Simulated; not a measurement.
# The substitutional impurity Cl_O in SnO2 (P4_2/mnm) at charge +1, part 2 of 2

Aim: the structure, spin and electronic states of Cl_O in SnO2 (P4_2/mnm) with charge +1. The model is a cell of 72 host atoms with 1 O taken out and 1 Cl put in.

Plane-wave PAW DFT, r2SCAN; relaxation and single points of a defect supercell at fixed charge in a uniform background.

So far: Starting point; Geometry, r2SCAN.

## Step 3: Levels and charges at this geometry

Level of this step: plane-wave PAW DFT, r2SCAN; single point of a charged defect supercell on the structure relaxed with r2SCAN; PAW set soft_1.

Defect states can disperse in a cell of this size, so the energy is taken again at a 2×2×2 shifted mesh, on the relaxed structure. This run also reports how far each state near the gap is spread.

The sampling is now a 2×2×2 shifted mesh.

File qp1.point/input.yaml:

```yaml
crystal:
  checkpoint: "../qp1.relax.run"
  host: checkpoint
total_charge: 1
basis:
  ecutwfc: 500
  xc_grid: 2
hamiltonian:
  xc: r2scan
  pseudopotentials: { kind: paw, paw: { folder: soft_1 } }
kpoints:
  mp_grid: { grid: [2, 2, 2], shift: [0.5, 0.5, 0.5] }
scf:
  occupations: { method: fermi_dirac, width: 0.01 }
  max_iter: 100
output:
  forces: true
  eigenvalues: true
  charged_corrections:
    epsilon: [4.6, 4.6, 4.91]
    static_epsilon: [13.48, 13.48, 10.42]
    defect_position: [0.402971, 0.597029, 0.5]
  eigenstates: { localisation: true }
  populations: true
  band_densities: [{ bands: [v1, v1] }, { bands: [c1, c1] }]
  write_density: true
  write_potential: true
  volumetric_format: npy
checkpoint:
  read: "../qp1.relax.run"
  write: "../qp1.point.run"
  compress: false
  write_wavefunctions: false
  write_every: 100000
```

Started as:

```console
$ dft run input.yaml --threads 4 --pin off --max-ram 15073MiB --backend cpu --events-out ev --progress --plain --runs-dir out
```

Numbers of over 12 decimals in the logs are rounded to 6 here.

The program printed:

```text
[...]
crystal.checkpoint: the structure is that of <dir>, a `relax` run, at its step 6: its result, under r2scan at a charge of 1 e; 72 atoms read, 0 with a starting moment; crystal.structure_sha256 for this input is
[...]
Crystal: 72 atoms, lattice volume = 869.415 Å³
Basis set: ecut = 500 eV, 22119 PW (Γ), exchange–correlation on 144×144×144 points (8 copies of the dense FFT grid, shifted against one another)
Bands: 384, of which v1, the nominal top of the filled ones, is band 312 counted from 1 (311 counted from 0)
Symmetry: 1 space group operations
[...]
k-points: 4 of 8 (time reversal used)
[...]
SCF iter   4: F=-172755.744580 eV  HF=-172755.744580 eV  |F-HF|=4.57e-8  |Δ(HF+E_count)|=   2.96e-6  Δρ=3.74e-6  dr2=7.30e-8  dr2_τ=6.51e-9  ethr=1.60e-11  ⟨swp⟩=13.0  Hψ=12673  notcnv=0
SCF 1 converged in 4 iterations: F = -172755.744580 eV  dr2 = 7.30e-8
[...]
SCF converged after 4 iterations
Free energy (F): -172755.744580 eV
[...]
Internal energy: -172755.744580 eV  (E = F + TS)
E sigma→0 (E₀):  -172755.744580 eV
Fermi energy:    10.438923 eV
[...]
--- Forces (eV/Å), atoms counted from 1 ---
  atom   1  Sn    -0.00490125     0.00506394     0.00582198
  atom   2  Sn    -0.00270811     0.00012610     0.00136389
  [... 9 atoms left out ...]
  atom  12  O     -0.00137398    -0.00357424    -0.00480990
  [... 5 atoms left out ...]
  atom  18  O      0.00105988    -0.00322478     0.00975120
  [... 6 atoms left out ...]
  atom  25  Sn    -0.00764035     0.00485715     0.00010216
  [... 2 atoms left out ...]
  atom  28  Cl    -0.00652027     0.01165798    -0.00130582
  atom  29  O      0.00957922     0.00585193     0.00405284
  [... 5 atoms left out ...]
  atom  35  O      0.01088462     0.00297871    -0.00781428
  [... 9 atoms left out ...]
  atom  45  O      0.01833118    -0.01846787    -0.00070550
  [... 16 atoms left out ...]
  atom  62  Sn     0.00311897    -0.00577906     0.01416238
  [... 5 atoms left out ...]
  atom  68  Sn    -0.00122427    -0.00479691    -0.01586186
  [... 2 atoms left out ...]
  atom  71  O      0.00726667     0.00672754     0.00898971
  [... 1 atom left out ...]
  max |Σ_I F_I| component: 1.43e-3 eV/Å
[...]
F Makov-Payne    = n/a  (the rows are of the electrons' constant alone; dft place-levels tells what screens the charge)
[...]
--- Band table (eV) ---
[...]
[... further k-points left out ...]
--- Löwdin populations: 72 sites ---
  site symbol       q [e]
     0     Sn     12.1369
     1     Sn     12.1230
  [... 9 atoms left out ...]
    11      O      6.8603
  [... 5 atoms left out ...]
    17      O      6.8603
  [... 6 atoms left out ...]
    24     Sn     12.1883
  [... 2 atoms left out ...]
    27     Cl      7.0951
    28      O      6.8593
  [... 5 atoms left out ...]
    34      O      6.8593
  [... 9 atoms left out ...]
    44      O      6.8504
  [... 16 atoms left out ...]
    61     Sn     12.1947
  [... 5 atoms left out ...]
    67     Sn     12.1946
  [... 2 atoms left out ...]
    70      O      6.8622
  [... 1 atom left out ...]
  spilling = 0.005038 (of n_electrons = 624.000000)
--- Band densities, each state counted as filled ---
  window                                       electrons  max residual (eV)  cut levels
  bands: [v1, v1]                               2.000000             2.8e-9           0
  bands: [c1, c1]                               2.000000             2.2e-4           0
```

It took 2.8 min on 4 threads of Intel Xeon Platinum 8259CL at 2.50GHz (Skylake/Cascade Lake), shared host; peak memory 7.2 GiB.

The column dr2 measures how far the density is from self-consistency, as an energy; F and HF (Harris–Foulkes) agree once it is small.

Under r2SCAN at a 2×2×2 shifted mesh the largest force component on this structure is 0.02 eV/Å.

From eigenstates.tsv, first k-point; energies on the run's zero. The participation number counts the atoms that a state is spread over, of 72; bands count from 0.

```tsv
spin	band	energy (eV)	occupation	participation	largest share on	share
both	306	8.502	2.00	35.5	O33	0.05
both	307	8.509	2.00	37.9	O64	0.04
both	308	8.591	2.00	36.5	O57	0.05
both	309	8.610	2.00	34.6	O70	0.07
both	310	8.624	2.00	27.8	O16	0.07
both	311	8.923	2.00	43.5	O58	0.04
both	312	11.950	0.00	68.6	Sn25	0.02
both	313	13.434	0.00	46.0	Sn62	0.05
both	314	13.514	0.00	49.7	Sn25	0.04
both	315	13.659	0.00	64.1	Sn68	0.03
both	316	14.178	0.00	58.0	Sn61	0.04
```

Under r2SCAN at the first k-point of a 2×2×2 shifted mesh, the highest filled state is spread over 44 of 72 atoms, and the lowest empty one, 3.03 eV above it, is spread over 69 of 72 atoms.

Löwdin populations of the atoms near the centre, and their excess over far atoms of the same element, which can also hold differences between inequivalent host sites (the log counts sites from 0):

```tsv
atom	distance from the centre (Å)	electrons	excess
Cl28	0.18	7.095	-
Sn68	2.33	12.195	0.067
Sn62	2.34	12.195	0.067
Sn25	2.42	12.188	0.060
O45	2.65	6.850	-0.009
O18	2.92	6.860	0.001
O12	2.93	6.860	0.001
O35	2.95	6.859	0.000
```

Smooth density of the highest filled band in the ab plane at fractional z = 0.500, through the centre, with atoms of Sn and O and Cl within 0.45 Å of it.

Values in units of 1e-2 Å⁻³, 13 rows by 16 columns, each cell a mean:
```
0.2 1.1 0.5 0.0 0.0 0.0 0.1 0.0 0.2 1.3 2.0 0.2 0.0 0.0 0.0 0.0
0.6 0.9 0.1 0.0 0.0 0.0 0.0 0.1 1.2 3.5 1.2 0.1 0.0 0.0 0.0 0.0
0.0 0.1 0.0 0.0 0.0 0.0 0.0 0.0 0.2 0.3 0.0 0.0 0.0 0.0 0.0 0.0
0.0 0.0 0.0 0.0 0.0 0.0 0.1 0.3 0.1 0.0 0.0 0.0 0.0 0.0 0.1 0.2
0.2 0.0 0.0 0.0 0.0 0.1 0.3 0.8 0.2 0.0 0.0 0.0 0.0 0.3 2.5 2.7
0.1 0.0 0.0 0.0 0.0 0.4 0.5 0.1 0.0 0.0 0.0 0.0 0.1 1.7 4.4 1.1
0.0 0.6 0.8 0.1 0.0 0.1 0.1 0.0 0.0 0.1 0.2 0.0 0.0 0.2 0.4 0.0
0.6 3.8 2.6 0.2 0.0 0.0 0.0 0.0 0.3 1.3 1.1 0.1 0.0 0.0 0.0 0.0
0.6 2.1 0.2 0.0 0.0 0.0 0.0 0.0 0.2 0.8 0.1 0.0 0.0 0.0 0.0 0.0
0.1 0.1 0.0 0.0 0.0 0.0 0.0 0.0 0.0 0.0 0.0 0.0 0.0 0.0 0.0 0.0
0.1 0.0 0.0 0.0 0.0 0.0 0.9 0.8 0.1 0.0 0.0 0.0 0.0 0.0 0.6 0.5
0.1 0.0 0.0 0.0 0.1 1.0 4.5 2.3 0.2 0.0 0.0 0.0 0.1 0.9 3.0 1.3
0.0 0.1 0.0 0.0 0.1 0.8 2.0 0.1 0.0 0.1 0.1 0.0 0.1 0.5 1.0 0.0
```
Columns run along a (9.5 Å), rows up along b (9.5 Å). Atoms in or near the plane, at fractional coordinates: Sn at (0.25, 0.25), O at (0.10, 0.40), O at (0.40, 0.10), Sn at (0.22, 0.78), O at (0.08, 0.92), Cl at (0.41, 0.61), Sn at (0.75, 0.25), O at (0.60, 0.40), O at (0.90, 0.10), Sn at (0.75, 0.75), O at (0.59, 0.90), O at (0.90, 0.60).

Smooth density of the lowest empty band in the ab plane at fractional z = 0.500, through the centre, with atoms of Sn and O and Cl within 0.45 Å of it.

Ten even steps from '_' (-0.41 × 1e-2 Å⁻³) to '@' (3.48 × 1e-2 Å⁻³), each cell a mean:
```
..::--::........................::....................
..++@@++....................::**%%==..................
..==**==....::::::..........::++##==..................
..........::::--::::..........::::....::::::::........
........::..__..--::................::::..::::::......
......::::____..--::..............::::..____::::......
......::::::::--==::..............::::..__..::::......
........::------::......::........::::::::::::........
......................::--..........::::::::..::====..
..................--==--::....................==@@%%::
..................::==--::....................::====..
......................................................
....::::........................::....................
..--%%**::..................::##@@==..................
..--##**::..................::**%%==..................
....::::..::::::::::..........::::....::::::::........
........::::....::::................::::....::::......
........::::____..::::............::::..____::::......
........::::____::::..............::::..__..::........
........::::::::::..................::::::::..........
..........::::::....--==::............::......::==--..
..................::##@@==....................==%%**::
....................==++::....................::==--..
......................................................
```
Columns run along a (9.5 Å), rows up along b (9.5 Å). Atoms in or near the plane, at fractional coordinates: Sn at (0.25, 0.25), O at (0.10, 0.40), O at (0.40, 0.10), Sn at (0.22, 0.78), O at (0.08, 0.92), Cl at (0.41, 0.61), Sn at (0.75, 0.25), O at (0.60, 0.40), O at (0.90, 0.10), Sn at (0.75, 0.75), O at (0.59, 0.90), O at (0.90, 0.60).

Electrostatic potential energy in the ab plane at fractional z = 0.500, through the centre, with atoms of Sn and O and Cl within 0.45 Å of it. With pseudopotentials it is smooth inside the atoms' cores, unlike the true potential.

Values in eV, 13 rows by 16 columns, each cell a mean:
```
 -5 -23   0  13  13  14  14  12   6 -14   1  15  15  15  14  12
  1 -19  -7  -7  -3   9  14  14   4 -24 -11   5   3   9  13  14
 15   8 -14   9  -7  -1  13  15  15  10  -1 -10  -4  -9  11  15
 15  10 -10  -6 -12   0   2   8  14  12  -4  -5   4 -12  10  15
 15  13  10   5   6 -10 -28 -22   9  13   9  -2  -4  -1 -17   0
 12  13  15  15  13  -3 -24 -17   8  13  14  14  14   4 -23  -8
 10   4  11  16  15  13   9   9  10   6  12  16  16  15  12  11
  3 -27 -16  12  12  13  13  13   3 -27 -15  12  12  13  14  13
 13  -3  -2  -8 -10   1  12  15  12  -6  -4  -8 -10   1  12  15
 16  13  -5   0  11 -13  10  15  16  13  -5  -1  10 -13  10  15
 15  13   3 -11 -10  -5   2  12  16  13   3 -11  -9  -6   0  12
 13  14  13  10   9  -2 -27 -11  14  14  13   9   9  -5 -28  -9
 11  12  15  15  15  12  -3   4  11  13  15  15  16  12  -2   6
```
Columns run along a (9.5 Å; values clipped at the 3rd and 97th percentile), rows up along b (9.5 Å). Atoms in or near the plane, at fractional coordinates: Sn at (0.25, 0.25), O at (0.10, 0.40), O at (0.40, 0.10), Sn at (0.22, 0.78), O at (0.08, 0.92), Cl at (0.41, 0.61), Sn at (0.75, 0.25), O at (0.60, 0.40), O at (0.90, 0.10), Sn at (0.75, 0.75), O at (0.59, 0.90), O at (0.90, 0.60).

From the caveats of place-levels on the r2SCAN run of this state at a 2×2×2 shifted mesh, each cut to its opening words:

- charge +1: it parts from the run at its places by a charge that spreads by about 4.1 Å along one vector (1.6 Å or more is wide), by its potential at epsilon [4.6, 4.6, [...]
- charge +1: its displacements don't fall off away from the defect: farther atoms stand 0.062 Å off the host's places

## Step 4: What came out

* charge: +1
* total moment: none, the run has no spin polarisation
* energy gained in the first finished relaxation of this state as set up: 6.12 eV, from the randomly displaced start
* largest displacement from the ideal sites: 0.36 Å
* neighbours of Cl28: Sn 2.35, Sn 2.40, Sn 2.40, O 2.73, O 2.86, O 2.87, O 2.89, O 2.89 Å
* move of Cl28 off its site: 0.18 Å
* highest filled state at the first k-point: spread over 44 of 72 atoms
* lowest empty state at the first k-point: 3.03 eV above it, spread over 69 of 72 atoms

At charge +1 the cell relaxes by 6.12 eV from its start (a figure that depends in part on that start) in its first finished relaxation; after the last one (r2SCAN) atoms stand up to 0.36 Å from the ideal sites; at the first k-point the highest filled state is spread over 44 of 72 atoms and the lowest empty one lies 3.03 eV above it. place-levels (r2SCAN) holds charge +1 at 0 μB, and puts (+1/0) at 1.81 eV (with band filling) (no change of the lowest state) above the valence top, with a gap of 1.80 eV. The energy fell by 6.117 eV from the randomly displaced start; against the sites as typed, Sn25 ends farthest off, by 0.36 Å, once the mean shift is taken out. Against a neutral run at the same places, place-levels reads the difference in charge as wide (4.05 Å where it is widest against the cell, wide from 1.65 Å); the carrier so read can be that of either run. What this leaves open: r2SCAN makes the gap too small and tends to spread out bound carriers; spin–orbit coupling, which can matter with heavy atoms, is left out.

[Logs are printed without paths, hosts, clocks, repeated set-up lines and the standing remarks that a program may print on its own settings, such as how far it seeks lower states.]

[Hosts, paths, dates, database ids (printed as entryN), source tags and the programs' standing remarks are cut or masked in the printed files.]

[A defect's name tells the site on which it was built; relaxed atoms can leave that site.]

[For some hosts the program warned that the k-mesh of the response run may be too coarse for force constants and the static dielectric constant; such warnings are not shown here.]
